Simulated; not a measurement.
# InAs (F-43m): stress along the axis against strain, fitted and tested on a withheld row

The database entry behind the starting cell differs from later determinations by our own check (about 0.4 % short), so it need not match the best structure at ambient conditions.

System: InAs (F-43m), 1 As and 1 In in the cell. From the study “InAs (F-43m): modes against uniaxial strain along [001]”.

Method: DFT LDA, scalar-relativistic, plane waves, PAW; PAW set soft_1. Settings shared by all rows: cutoff 420 eV, 12×12×12 k-mesh, Gaussian occupations. The PAW files were made for PBE; the program adapts parts of them to the functional of the run, but their partial waves stay those of PBE, an approximation that was not tested in this session. Only the zone centre was solved, so an instability at another wavevector cannot show here. The k mesh is shifted off Γ, so the gap on the mesh misses a band edge that lies there. The shift also lowers the symmetry that the program can use, which splits degenerate modes slightly; labels are left out.

Stress is positive in compression; energies are extrapolated to zero smearing, and E0 is that at rest; the edges not held and the atoms are relaxed in each cell; all runs use 12×12×12 k points and Gaussian smearing of 0.015 eV.

Results; the value marked ? is withheld:

```tsv
strain (%)	stress along the axis (GPa)
-4	1.796
-3	1.385
-2	0.948
-1	0.486
0	0.002
1	-0.511
2	-1.042
3	-1.593
4	?
```

What stress along the axis should the row at strain = 4 % hold? Fit a suitable law to the other rows.

**Law.** Hooke's law makes the stress proportional to the strain at first, and higher-order elasticity bends the line, so a cubic is fitted; stress is positive in compression. In symbols, σ = c0 + c1 x + c2 x² + c3 x³, x in %, with stress along the axis in GPa.

**Fit.** Least squares on 8 rows gives c0 = -2.3810e-4, c1 = -0.49823, c2 = -0.011536 and c3 = 1.9444e-4.

```tsv
strain (%)	computed	fit	computed − fit
-4	1.796	1.7957	0.0003
-3	1.385	1.3854	-0.0004
-2	0.948	0.9485	-0.0005
-1	0.486	0.4863	-0.0003
0	0.002	-0.0002	0.0022
1	-0.511	-0.5098	-0.0012
2	-1.042	-1.0413	-0.0007
3	-1.593	-1.5935	0.0005
```

The slope at zero strain gives a Young’s modulus of −100 c1 = 49.8 GPa along [001].

**Prediction.** At strain = 4 % the law predicts -2.1653 GPa. The computed value is -2.163 GPa, 0.0023 above the prediction (0.1 % of it). The row lies beyond the fitted rows, so this is an extrapolation. The miss is 2.3 times the rms residual of the fit, 0.0010.

Wall times in the study that this comes from, which may hold more runs than are used here (LDA, InAs, 2 atoms, k-mesh 12×12×12, cutoff 420 eV), all on 4 threads of Arm Neoverse V1, shared host:

| run | runs | wall time |
| --- | --- | --- |
| cell relaxation | 10 | 7.9 to 52 s each |
| DFPT phonons | 9 | 40 s to 1.8 min each |

[Logs are printed without paths, hosts, clocks, repeated set-up lines and the standing remarks that a program may print on its own settings, such as how far it seeks lower states.]

[Hosts, paths, dates, database ids (printed as entryN), source tags and the programs' standing remarks are cut or masked in the printed files.]
